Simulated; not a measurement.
# Sb_Li (site 1) (+4) in a 88-atom cell of Li5SbO5 (C2/m), part 2 of 3

One charge state (+4) of a antisite in Li5SbO5 (C2/m), run in a cell of 88 host atoms with 1 Li taken out and 1 Sb put in.

Plane-wave PAW DFT, PBEsol; relaxation and single points of a defect supercell at fixed charge in a uniform background.

So far. Step 2 (Relaxing the atoms, PBEsol): After 80 cycles the residual stands at 2.4, against 2.1 at cycle 41 and a least value of 0.045. The cap of 80 cycles in the input ended the loop.

## Step 3: Relaxation

Level of this step: plane-wave PAW DFT, PBEsol; relaxation of all atoms of a defect supercell at fixed charge in a uniform background.

Random displacements of about 0.05 Å break the site symmetry at the start, so that the relaxation can reach a distorted minimum if there is one. Forces are taken at one point at (¼, ¼, ¼). The cell holds 4 electrons fewer than the neutral one, with a uniform background that keeps it neutral on the whole.

The mend: a small smearing, so that levels that cross can share an electron.

qp4.relax_smeared/input.yaml reads:

```yaml
crystal:
  lattice:
    - [9.67252098, -4.02857631, -0.00426999]
    - [9.67252098, 4.02857631, -0.00426999]
    - [-3.76185093, 0.0, 10.97365032]
  atoms:
    - { symbol: Li, position: [0.14416166, 0.14416166, 0.32854629] }
    - { symbol: Li, position: [0.0, 0.0, 0.25] }
    - { symbol: Li, position: [0.34427385, 0.34427385, 0.43001391] }
    - { symbol: Li, position: [0.15572615, 0.15572615, 0.06998609] }
    - { symbol: Li, position: [0.35583834, 0.35583834, 0.17145371] }
    - { symbol: Sb, position: [0.0, 0.0, 0.0] }
    - { symbol: O, position: [0.07251339, 0.07251339, 0.41288109] }
    - { symbol: O, position: [0.25, 0.25, 0.0] }
    - { symbol: O, position: [0.42104472, 0.42104472, 0.34073076] }
    - { symbol: O, position: [0.07895528, 0.07895528, 0.15926924] }
    - { symbol: O, position: [0.42748661, 0.42748661, 0.08711891] }
    - { symbol: Li, position: [0.14416166, 0.14416166, 0.82854629] }
    - { symbol: Li, position: [0.0, 0.0, 0.75] }
    - { symbol: Li, position: [0.34427385, 0.34427385, 0.93001391] }
    - { symbol: Li, position: [0.15572615, 0.15572615, 0.56998609] }
    - { symbol: Li, position: [0.35583834, 0.35583834, 0.67145371] }
    - { symbol: Sb, position: [0.0, 0.0, 0.5] }
    - { symbol: O, position: [0.07251339, 0.07251339, 0.91288109] }
    - { symbol: O, position: [0.25, 0.25, 0.5] }
    - { symbol: O, position: [0.42104472, 0.42104472, 0.84073076] }
    - { symbol: O, position: [0.07895528, 0.07895528, 0.65926924] }
    - { symbol: O, position: [0.42748661, 0.42748661, 0.58711891] }
    - { symbol: Li, position: [0.14416166, 0.64416166, 0.32854629] }
    - { symbol: Li, position: [0.0, 0.5, 0.25] }
    - { symbol: Li, position: [0.34427385, 0.84427385, 0.43001391] }
    - { symbol: Li, position: [0.15572615, 0.65572615, 0.06998609] }
    - { symbol: Li, position: [0.35583834, 0.85583834, 0.17145371] }
    - { symbol: Sb, position: [0.0, 0.5, 0.0] }
    - { symbol: O, position: [0.07251339, 0.57251339, 0.41288109] }
    - { symbol: O, position: [0.25, 0.75, 0.0] }
    - { symbol: O, position: [0.42104472, 0.92104472, 0.34073076] }
    - { symbol: O, position: [0.07895528, 0.57895528, 0.15926924] }
    - { symbol: O, position: [0.42748661, 0.92748661, 0.08711891] }
    - { symbol: Li, position: [0.14416166, 0.64416166, 0.82854629] }
    - { symbol: Li, position: [0.0, 0.5, 0.75] }
    - { symbol: Li, position: [0.34427385, 0.84427385, 0.93001391] }
    - { symbol: Li, position: [0.15572615, 0.65572615, 0.56998609] }
    - { symbol: Li, position: [0.35583834, 0.85583834, 0.67145371] }
    - { symbol: Sb, position: [0.0, 0.5, 0.5] }
    - { symbol: O, position: [0.07251339, 0.57251339, 0.91288109] }
    - { symbol: O, position: [0.25, 0.75, 0.5] }
    - { symbol: O, position: [0.42104472, 0.92104472, 0.84073076] }
    - { symbol: O, position: [0.07895528, 0.57895528, 0.65926924] }
    - { symbol: O, position: [0.42748661, 0.92748661, 0.58711891] }
    - { symbol: Li, position: [0.64416166, 0.14416166, 0.32854629] }
    - { symbol: Li, position: [0.5, 0.0, 0.25] }
    - { symbol: Li, position: [0.84427385, 0.34427385, 0.43001391] }
    - { symbol: Li, position: [0.65572615, 0.15572615, 0.06998609] }
    - { symbol: Li, position: [0.85583834, 0.35583834, 0.17145371] }
    - { symbol: Sb, position: [0.5, 0.0, 0.0] }
    - { symbol: O, position: [0.57251339, 0.07251339, 0.41288109] }
    - { symbol: O, position: [0.75, 0.25, 0.0] }
    - { symbol: O, position: [0.92104472, 0.42104472, 0.34073076] }
    - { symbol: O, position: [0.57895528, 0.07895528, 0.15926924] }
    - { symbol: O, position: [0.92748661, 0.42748661, 0.08711891] }
    - { symbol: Li, position: [0.64416166, 0.14416166, 0.82854629] }
    - { symbol: Li, position: [0.5, 0.0, 0.75] }
    - { symbol: Li, position: [0.84427385, 0.34427385, 0.93001391] }
    - { symbol: Li, position: [0.65572615, 0.15572615, 0.56998609] }
    - { symbol: Li, position: [0.85583834, 0.35583834, 0.67145371] }
    - { symbol: Sb, position: [0.5, 0.0, 0.5] }
    - { symbol: O, position: [0.57251339, 0.07251339, 0.91288109] }
    - { symbol: O, position: [0.75, 0.25, 0.5] }
    - { symbol: O, position: [0.92104472, 0.42104472, 0.84073076] }
    - { symbol: O, position: [0.57895528, 0.07895528, 0.65926924] }
    - { symbol: O, position: [0.92748661, 0.42748661, 0.58711891] }
    - { symbol: Li, position: [0.64416166, 0.64416166, 0.32854629] }
    - { symbol: Li, position: [0.5, 0.5, 0.25] }
    - { symbol: Li, position: [0.84427385, 0.84427385, 0.43001391] }
    - { symbol: Li, position: [0.65572615, 0.65572615, 0.06998609] }
    - { symbol: Li, position: [0.85583834, 0.85583834, 0.17145371] }
    - { symbol: Sb, position: [0.5, 0.5, 0.0] }
    - { symbol: O, position: [0.57251339, 0.57251339, 0.41288109] }
    - { symbol: O, position: [0.75, 0.75, 0.0] }
    - { symbol: O, position: [0.92104472, 0.92104472, 0.34073076] }
    - { symbol: O, position: [0.57895528, 0.57895528, 0.15926924] }
    - { symbol: O, position: [0.92748661, 0.92748661, 0.08711891] }
    - { symbol: Li, position: [0.64416166, 0.64416166, 0.82854629] }
    - { symbol: Li, position: [0.5, 0.5, 0.75] }
    - { symbol: Li, position: [0.84427385, 0.84427385, 0.93001391] }
    - { symbol: Sb, position: [0.65572615, 0.65572615, 0.56998609] }
    - { symbol: Li, position: [0.85583834, 0.85583834, 0.67145371] }
    - { symbol: Sb, position: [0.5, 0.5, 0.5] }
    - { symbol: O, position: [0.57251339, 0.57251339, 0.91288109] }
    - { symbol: O, position: [0.75, 0.75, 0.5] }
    - { symbol: O, position: [0.92104472, 0.92104472, 0.84073076] }
    - { symbol: O, position: [0.57895528, 0.57895528, 0.65926924] }
    - { symbol: O, position: [0.92748661, 0.92748661, 0.58711891] }
  host:
    repeats: [2, 2, 2]
    atoms:
      - { symbol: Li, position: [0.28832333, 0.28832333, 0.65709259] }
      - { symbol: Li, position: [0.0, 0.0, 0.5] }
      # ... 9 more atoms of the perfect host
total_charge: 4
basis:
  ecutwfc: 420
  xc_grid: 2
hamiltonian:
  xc: pbesol
kpoints:
  mp_grid: { grid: [1, 1, 1], shift: [0.25, 0.25, 0.25] }
scf:
  occupations: { method: fermi_dirac, width: 0.01 }
  max_iter: 80
output:
  forces: true
  charged_corrections:
    epsilon: [3.28, 3.42, 3.24]
    static_epsilon: [[14.06, 0.0, 0.71], [0.0, 11.71, 0.0], [0.71, 0.0, 10.3]]
    defect_position: [0.655726, 0.655726, 0.569986]
relax:
  f_tol: 0.02
  max_steps: 80
  random_displacement: { amplitude: 0.05, seed: 3040 }
checkpoint:
  write: "../qp4.relax_smeared.run"
  compress: false
  write_wavefunctions: true
  write_every: 100000
```

Command:

```bash
$ dft run input.yaml --threads 4 --pin off --max-ram 7536MiB --backend cpu --events-out ev --progress --plain --runs-dir out
```

Numbers of over 12 decimals in the logs are rounded to 6 here.

Log:

```text
[...]
Crystal: 88 atoms, lattice volume = 855.080 Å³
Basis set: ecut = 420 eV, 16739 PW (Γ), exchange–correlation on 144×144×160 points (8 copies of the dense FFT grid, shifted against one another)
Bands: 332, of which v1, the nominal top of the filled ones, is band 244 counted from 1 (243 counted from 0)
Symmetry: 1 space group operations
k-points: 1
[...]
SCF iter   1: F=—  HF=-88110.401656 eV  |F-HF|=—  |Δ(HF+E_count)|=         —  Δρ=2.19e-2  dr2=9.67e0  ethr=1.77e-3  ⟨swp⟩=6.0  Hψ=1442  notcnv=0  defer=52
[...]
SCF iter  23: F=-88108.511313 eV  HF=-88108.511321 eV  |F-HF|=7.59e-6  |Δ(HF+E_count)|=   2.75e-6  Δρ=2.40e-5  dr2=9.02e-6  ethr=2.05e-9  ⟨swp⟩=3.0  Hψ=834  notcnv=0
SCF 1 converged in 23 iterations: F = -88108.511313 eV  dr2 = 9.02e-6
[...]
relax step   1: F+E_penalty+E_count = -88108.51131303 eV  Δ(F+E_penalty+E_count) = +0.000e0 eV  max|allowed force component| = 4.958e0 eV/Å  Δτ_max = 0.0000 Å  (23 SCF iters, dr2 threshold 1.00e-5 eV, accepted)
[... the SCF cycles and remarks between the steps are left out from here to the last step ...]
relax step   2: F+E_penalty+E_count = -88111.79043821 eV  Δ(F+E_penalty+E_count) = -3.279e0 eV  max|allowed force component| = 1.055e0 eV/Å  Δτ_max = 0.1954 Å  (17 SCF iters, dr2 threshold 1.00e-4 eV, accepted)
relax step   3: F+E_penalty+E_count = -88112.82876210 eV  Δ(F+E_penalty+E_count) = -1.038e0 eV  max|allowed force component| = 9.821e-1 eV/Å  Δτ_max = 0.2000 Å  (12 SCF iters, dr2 threshold 6.96e-5 eV, accepted)
relax step   4: F+E_penalty+E_count = -88113.21897114 eV  Δ(F+E_penalty+E_count) = -3.902e-1 eV  max|allowed force component| = 6.371e-1 eV/Å  Δτ_max = 0.0969 Å  (7 SCF iters, dr2 threshold 6.03e-5 eV, accepted)
relax step   5: F+E_penalty+E_count = -88113.26943547 eV  Δ(F+E_penalty+E_count) = -5.046e-2 eV  max|allowed force component| = 7.625e-1 eV/Å  Δτ_max = 0.2000 Å  (7 SCF iters, dr2 threshold 1.00e-4 eV, accepted)
relax step   6: F+E_penalty+E_count = -88113.28483783 eV  Δ(F+E_penalty+E_count) = -1.540e-2 eV  max|allowed force component| = 7.443e-1 eV/Å  Δτ_max = 0.2000 Å  (7 SCF iters, dr2 threshold 1.00e-4 eV, accepted)
relax step   7: F+E_penalty+E_count = -88113.45578651 eV  Δ(F+E_penalty+E_count) = -1.709e-1 eV  max|allowed force component| = 3.661e-1 eV/Å  Δτ_max = 0.1299 Å  (6 SCF iters, dr2 threshold 1.00e-4 eV, accepted)
relax step   8: F+E_penalty+E_count = -88113.47503915 eV  Δ(F+E_penalty+E_count) = -1.925e-2 eV  max|allowed force component| = 1.630e-1 eV/Å  Δτ_max = 0.0358 Å  (6 SCF iters, dr2 threshold 3.24e-5 eV, accepted)
relax step   9: F+E_penalty+E_count = -88113.47828661 eV  Δ(F+E_penalty+E_count) = -3.247e-3 eV  max|allowed force component| = 1.123e-1 eV/Å  Δτ_max = 0.0929 Å  (7 SCF iters, dr2 threshold 5.27e-6 eV, accepted)
relax step  10: F+E_penalty+E_count = -88113.48523904 eV  Δ(F+E_penalty+E_count) = -6.952e-3 eV  max|allowed force component| = 3.054e-2 eV/Å  Δτ_max = 0.0293 Å  (6 SCF iters, dr2 threshold 2.50e-6 eV, accepted)
relax step  11: F+E_penalty+E_count = -88113.48597320 eV  Δ(F+E_penalty+E_count) = -7.342e-4 eV  max|allowed force component| = 4.302e-2 eV/Å  Δτ_max = 0.0488 Å  (8 SCF iters, accepted)
SCF iter   1: F=—  HF=-88113.489718 eV  |F-HF|=—  |Δ(HF+E_count)|=         —  Δρ=9.75e-4  dr2=5.02e-3  ethr=7.98e-6  ⟨swp⟩=5.0  Hψ=844  notcnv=0  defer=81
[...]
SCF iter   8: F=-88113.488009 eV  HF=-88113.488009 eV  |F-HF|=2.02e-9  |Δ(HF+E_count)|=   3.81e-8  Δρ=1.65e-6  dr2=2.18e-8  ethr=2.05e-11  ⟨swp⟩=4.0  Hψ=901  notcnv=0
SCF 12 converged in 8 iterations: F = -88113.488009 eV  dr2 = 2.18e-8
relax step  12: F+E_penalty+E_count = -88113.48800852 eV  Δ(F+E_penalty+E_count) = -2.035e-3 eV  max|allowed force component| = 1.327e-2 eV/Å  Δτ_max = 0.0178 Å  (8 SCF iters, accepted)
NSCF: frozen V_eff on 1 k-points
the band table was solved once a step of the walk had ended and its energy, with any forces and stress, was formed, with the checks that follow a solve (1356 applications of the Hamiltonian). They found nothing against the state; [...]
SCF converged after 8 iterations
Free energy (F): -88113.488009 eV
[...]
Internal energy: -88113.488009 eV  (E = F + TS)
E sigma→0 (E₀):  -88113.488009 eV
Fermi energy:    6.340586 eV
[...]
--- Forces (eV/Å), atoms counted from 1 ---
  atom   1  Li     0.00059376     0.00036941    -0.00056341
  atom   2  Li    -0.00271151    -0.00005523     0.00547036
  [... 22 atoms left out ...]
  atom  25  Li     0.00600754     0.00239877     0.00195922
  [... 12 atoms left out ...]
  atom  38  Li     0.00339044    -0.00332119    -0.00421521
  [... 5 atoms left out ...]
  atom  44  O     -0.00308784    -0.00266129    -0.00101292
  [... 2 atoms left out ...]
  atom  47  Li     0.00621610    -0.00236821     0.00196283
  [... 12 atoms left out ...]
  atom  60  Li     0.00195196     0.00341006    -0.00379635
  [... 5 atoms left out ...]
  atom  66  O     -0.00301369     0.00331689    -0.00189883
  [... 6 atoms left out ...]
  atom  73  O     -0.00779631    -0.00019686     0.00247483
  [... 7 atoms left out ...]
  atom  81  Sb    -0.00375400    -0.00073790     0.00261215
  [... 3 atoms left out ...]
  atom  85  O     -0.00063280     0.00010206    -0.00526505
  [... 1 atom left out ...]
  atom  87  O      0.00279990    -0.00061434     0.00243977
  [... 1 atom left out ...]
  max |Σ_I F_I| component: 1.69e-5 eV/Å
--- Charged-cell corrections in eV (Makov–Payne, q = +4.000 e, ε = [[14.060, 0.000, 0.710], [0.000, 11.710, 0.000], [0.710, 0.000, 10.300]]) ---
  F (periodic)     = -88113.488009  (uncorrected; the corrections below are reported, never added to it)
  E_corr1          = +2.786004  (monopole, q²α_M/2ε̄L, of the cell on which ε is isotropic)
  F Makov-Payne    = -88110.702004  (F + E_corr1; no measured alignment; for a localised charge, not one spread in a band: unchecked)
  no potential alignment in this run, which stands beside a crystal: run the host's input off dft write-host-input, and read the two finished runs by dft place-levels (neither reads a slab, a wire or a sheet, whose cell leaves a vacuum)
--- Band table (eV) ---
[...]
--- Relaxed structure (12 steps of the walk, 12 accepted, 0 SCFs on fresh bases) ---
  F+E_penalty+E_count = -88113.48800852 eV   max|allowed force component| = 1.327e-2 eV/Å
  atoms:
    - { symbol: Li, position: [0.140372, 0.140597, 0.319268] }
    - { symbol: Li, position: [-0.002581, -0.001937, 0.243905] }
    [... 22 atoms left out ...]
    - { symbol: Li, position: [0.320855, 0.855624, 0.412941] }
    [... 12 atoms left out ...]
    - { symbol: Li, position: [0.331791, 0.867885, 0.685507] }
    [... 5 atoms left out ...]
    - { symbol: O, position: [0.440768, 0.912332, 0.592664] }
    [... 2 atoms left out ...]
    - { symbol: Li, position: [0.855534, 0.321389, 0.413182] }
    [... 12 atoms left out ...]
    - { symbol: Li, position: [0.867824, 0.331433, 0.685237] }
    [... 5 atoms left out ...]
    - { symbol: O, position: [0.912033, 0.441038, 0.592752] }
    [... 6 atoms left out ...]
    - { symbol: O, position: [0.578372, 0.577964, 0.418284] }
    [... 7 atoms left out ...]
    - { symbol: Sb, position: [0.657014, 0.657284, 0.572793] }
    [... 3 atoms left out ...]
    - { symbol: O, position: [0.739584, 0.739815, 0.503581] }
    [... 1 atom left out ...]
    - { symbol: O, position: [0.584276, 0.585707, 0.657341] }
    [... 1 atom left out ...]
```

Wall time 3.8 min (4 threads of Arm Neoverse V1, shared host); peak memory 1.9 GiB.

Step by step:

```
step  energy less that of the first step (eV)  largest force component (eV/Å)
   1                                   0.0000                          4.9580
   2                                  -3.2791                          1.0550
   3                                  -4.3174                          0.9821
   4                                  -4.7077                          0.6371
   5                                  -4.7581                          0.7625
   6                                  -4.7735                          0.7443
   7                                  -4.9445                          0.3661
   8                                  -4.9637                          0.1630
   9                                  -4.9670                          0.1123
  10                                  -4.9739                          0.0305
  11                                  -4.9747                          0.0430
  12                                  -4.9767                          0.0133
```

The atoms that moved most (Å, from the sites as typed, ahead of the random displacement, the mean shift of all atoms taken out):

```
atom      dx      dy      dz  length
 O19  -0.236   0.000   0.311   0.391
Li60  -0.171  -0.147   0.155   0.274
Li38  -0.168   0.145   0.158   0.272
Li25  -0.052   0.139  -0.184   0.237
Li47  -0.049  -0.138  -0.181   0.233
 Li3   0.129   0.000  -0.193   0.232
Li79  -0.193   0.001   0.118   0.226
 O85  -0.212   0.000   0.043   0.216
```

The largest force component ends at 0.0133 eV/Å, within the tolerance of 0.02 eV/Å. The energy fell by 4.98 eV, counted from the randomly displaced start.

Neighbours of Sb81 at the end:

```
atom  distance (Å)
 O66         1.934
 O44         1.935
 O73         1.941
 O87         1.949
 O85         2.007
Li47         2.869
Li25         2.872
Li38         2.922
Li60         2.925
Li67         2.971
```

(Part 2 of 3 ends here.)

[Logs are printed without paths, hosts, clocks, repeated set-up lines and the standing remarks that a program may print on its own settings, such as how far it seeks lower states.]

[Hosts, paths, dates, database ids (printed as entryN), source tags and the programs' standing remarks are cut or masked in the printed files.]

[A defect's name tells the site on which it was built; relaxed atoms can leave that site.]

[For some hosts the program warned that the k-mesh of the response run may be too coarse for force constants and the static dielectric constant; such warnings are not shown here.]
